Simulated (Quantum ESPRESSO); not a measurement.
# Fixed-spin-moment curve of AlFe3C

How stiff is the total moment of AlFe3C, and does E(M) have further minima?

Method: PBE; plane waves with GBRV 1.5 PBE potentials, no spin-orbit coupling, in Quantum ESPRESSO 7.5.

This is a report of a sequence of runs, with most program output left out.

## Step 1: Starting point

Symmetry: Pm-3m, No. 221, cubic system. Conventional cell: a = 3.790 Å, b = 3.790 Å, c = 3.790 Å, α = 90.00°, β = 90.00°, γ = 90.00°. Al has 12 Fe at 2.68 Å nearest. Nearest to Fe lie 2 C at 1.89 Å and 4 Al at 2.68 Å and 8 Fe at 2.68 Å. Nearest to C lie 6 Fe at 1.89 Å. Farther neighbours are not listed.

The cell comes from Materials Project 2023-11-01, a database of computed structures, and need not be the stable phase.

## Step 2: No moment imposed

Contents of pw.in:

```
&CONTROL
  calculation = 'scf'
  prefix = 'pwscf'
  outdir = './tmp'
  pseudo_dir = './pseudo'
  disk_io = 'nowf'
  tprnfor = .true.
  tstress = .true.
/
&SYSTEM
  ibrav = 0
  celldm(1) = 8
  nat = 5
  ntyp = 3
  ecutwfc = 40
  ecutrho = 280
  nbnd = 41
  occupations = 'smearing'
  smearing = 'fd'
  degauss = 0.00734986
  nspin = 2
  starting_magnetization(1) = 0
  starting_magnetization(2) = 0.175
  starting_magnetization(3) = 0
/
&ELECTRONS
  conv_thr = 1d-08
  electron_maxstep = 150
  mixing_beta = 0.3
/
ATOMIC_SPECIES
Al     26.9815 al_pbe_v1.uspp.F.UPF
Fe     55.8450 fe_pbe_v1.5.uspp.F.UPF
C      12.0110 c_pbe_v1.2.uspp.F.UPF
CELL_PARAMETERS alat
   0.8952046880319    0.0000000000000    0.0000000000000
   0.0000000000000    0.8952046880319    0.0000000000000
   0.0000000000000    0.0000000000000    0.8952046880319
ATOMIC_POSITIONS crystal
Al      0.0000000000    0.0000000000    0.0000000000
Fe      0.0000000000    0.5000000000    0.5000000000
Fe      0.5000000000    0.5000000000    0.0000000000
Fe      0.5000000000    0.0000000000    0.5000000000
C       0.5000000000    0.5000000000    0.5000000000
K_POINTS automatic
8 8 8 0 0 0
```

Run with:

```bash
> OMP_NUM_THREADS=1 mpirun -n 2 pw.x -nk 2 -in pw.in > pw.out
```

The job ended after 63 s (2 MPI ranks of Arm Neoverse V1, shared host; peak memory 0.3 GiB; 2.1 min of CPU time).

Spin moment in the atom's sphere by atom:

| atom | spin moment in the atom's sphere (μB) |
| --- | --- |
| Al1 | -0.10 |
| Fe2 | 1.09 |
| Fe3 | 1.09 |
| Fe4 | 1.09 |
| C5 | -0.11 |

This step gave:

| Property | Result |
| --- | --- |
| smearing term TS | 0.1566 eV |
| pressure | -6.584 GPa |
| magnetization | 3.239 μB |
| absolute magnetization | 3.943 μB |
| final state | ferromagnetic |

## Step 3: Moment fixed at 0 μB

The two spin channels are filled to separate Fermi energies, so that the total moment meets the target. Half of the up one less the down one is the slope dE/dM.

Changes to pw.in since step 2:

```diff
@@ -16,3 +16,3 @@
   ecutrho = 280
-  nbnd = 41
+  nbnd = 40
   occupations = 'smearing'
@@ -22,4 +22,5 @@
   starting_magnetization(1) = 0
-  starting_magnetization(2) = 0.175
+  starting_magnetization(2) = 0.0088
   starting_magnetization(3) = 0
+  tot_magnetization = 0
 /
```

Wall time 49 s (2 MPI ranks); peak memory 0.23 GiB; 98 s of CPU time.

This step gave:

```
magnetization                                 : 0 μB
absolute magnetization                        : 0 μB
half the difference of the two Fermi energies : 0 meV
largest moment                                : 0 μB
```

## Step 4: Moment fixed at 0.84 μB

Changes to pw.in since step 3:

```diff
@@ -22,5 +22,5 @@
   starting_magnetization(1) = 0
-  starting_magnetization(2) = 0.0088
+  starting_magnetization(2) = 0.0175
   starting_magnetization(3) = 0
-  tot_magnetization = 0
+  tot_magnetization = 0.84
 /
```

Wall time 52 s (2 MPI ranks); peak memory 0.23 GiB.

Spin moment in the atom's sphere by atom:

| atom | spin moment in the atom's sphere (μB) |
| --- | --- |
| Al1 | -0.026 |
| Fe2 | 0.279 |
| Fe3 | 0.279 |
| Fe4 | 0.279 |
| C5 | -0.027 |

This step gave:

```yaml
magnetization: 0.84 μB
absolute_magnetization: 1.011 μB
half_the_difference_of_the_two_fermi_energies: -48.9 meV
```

## Step 5: Moment fixed at 1.68 μB

Changes to pw.in since step 4:

```diff
@@ -16,3 +16,3 @@
   ecutrho = 280
-  nbnd = 40
+  nbnd = 41
   occupations = 'smearing'
@@ -22,5 +22,5 @@
   starting_magnetization(1) = 0
-  starting_magnetization(2) = 0.0175
+  starting_magnetization(2) = 0.035
   starting_magnetization(3) = 0
-  tot_magnetization = 0.84
+  tot_magnetization = 1.68
 /
```

It took 51 s on 2 MPI ranks; peak memory 0.23 GiB; 1.7 min of CPU time.

Numbers from this step:

- magnetization: 1.68 μB
- absolute magnetization: 2.042 μB
- half the difference of the two Fermi energies: -53.4 meV
- largest moment: 0.5637 μB

## Step 6: A faulty input

As a test, an input with a fault in it is run.

Changes to pw.in since step 5:

```diff
@@ -11,3 +11,2 @@
   ibrav = 0
-  celldm(1) = 8
   nat = 5
@@ -22,5 +21,4 @@
   starting_magnetization(1) = 0
-  starting_magnetization(2) = 0.035
+  starting_magnetization(2) = 0.175
   starting_magnetization(3) = 0
-  tot_magnetization = 1.68
 /
@@ -28,3 +26,3 @@
   conv_thr = 1d-08
-  electron_maxstep = 150
+  electron_maxstep = 50
   mixing_beta = 0.3
@@ -35,6 +33,6 @@
 C      12.0110 c_pbe_v1.2.uspp.F.UPF
-CELL_PARAMETERS alat
-   0.8952046880319    0.0000000000000    0.0000000000000
-   0.0000000000000    0.8952046880319    0.0000000000000
-   0.0000000000000    0.0000000000000    0.8952046880319
+CELL_PARAMETERS angstrom
+   3.7897753600    0.0000000000    0.0000000000
+   0.0000000000    3.7897753600    0.0000000000
+   0.0000000000    0.0000000000    3.7897753600
 ATOMIC_POSITIONS crystal
@@ -46,2 +44,2 @@
 K_POINTS automatic
-8 8 8 0 0 0
+0 8 8 0 0 0
```

The job ended after 0.48 s (2 MPI ranks; peak memory 0.05 GiB).

The program refused the input before any cycle.

The program's message: “card_kpoints (1): invalid values for nk1, nk2, nk3”

The fault put into the input: a mesh with a zero.

## Step 7: E(M)

The runs not shown differ in the target, the start and the number of states alone. The point at 3.24 μB is the free run, entered with slope zero.

The energy over the lowest by total spin moment:

| total spin moment (μB a cell) | energy over the lowest (meV a cell) |
| --- | --- |
| 0.00 | 143 |
| 0.84 | 118 |
| 1.68 | 74.3 |
| 2.52 | 26.9 |
| 3.24 | 0 |
| 3.36 | 0.903 |
| 4.20 | 39.7 |
| 5.04 | 122 |

The dE/dM by total spin moment:

| total spin moment (μB a cell) | dE/dM (meV/μB) |
| --- | --- |
| 0.00 | 0.0122 |
| 0.84 | -48.9 |
| 1.68 | -53.4 |
| 2.52 | -57.2 |
| 3.24 | 0 |
| 3.36 | 14.6 |
| 4.20 | 70.8 |
| 5.04 | 129 |

Table of largest site moment by total spin moment:

| total spin moment (μB a cell) | largest site moment (μB) |
| --- | --- |
| 0.00 | 9.2e-6 |
| 0.84 | 0.279 |
| 1.68 | 0.564 |
| 2.52 | 0.852 |
| 3.24 | 1.09 |
| 3.36 | 1.13 |
| 4.20 | 1.39 |
| 5.04 | 1.64 |

## Step 8: What came out

```json
{
 "moment of the free run": "3.24 μB a cell",
 "energy at zero total moment": "143 meV a cell over the lowest",
 "ΔE/ΔM² from the lowest point to 4.20 and to 2.52 μB": "43 and 52 meV/μB²"
}
```

In words: At zero total moment the site moments vanish, so the 143 meV a cell is the energy of forming them. The points show one minimum alone. All runs start parallel; opposed orders may lie lower. Energies are free energies at an electronic temperature of 1160 K, which lowers moments and differences where the moments are itinerant.

[Logs and program files are shortened in this print: banners, set-up blocks, solver, clock and traceback lines can be left out without a mark of their own.]

[Logs are printed without paths, hosts, clocks, repeated set-up lines and the standing remarks that a program may print on its own settings, such as how far it seeks lower states.]

[Hosts, paths, dates, database ids (printed as entryN), source tags and the programs' standing remarks are cut or masked in the printed files.]

[Where a cell is said to come from a database of computed structures, the database is the Materials Project.]
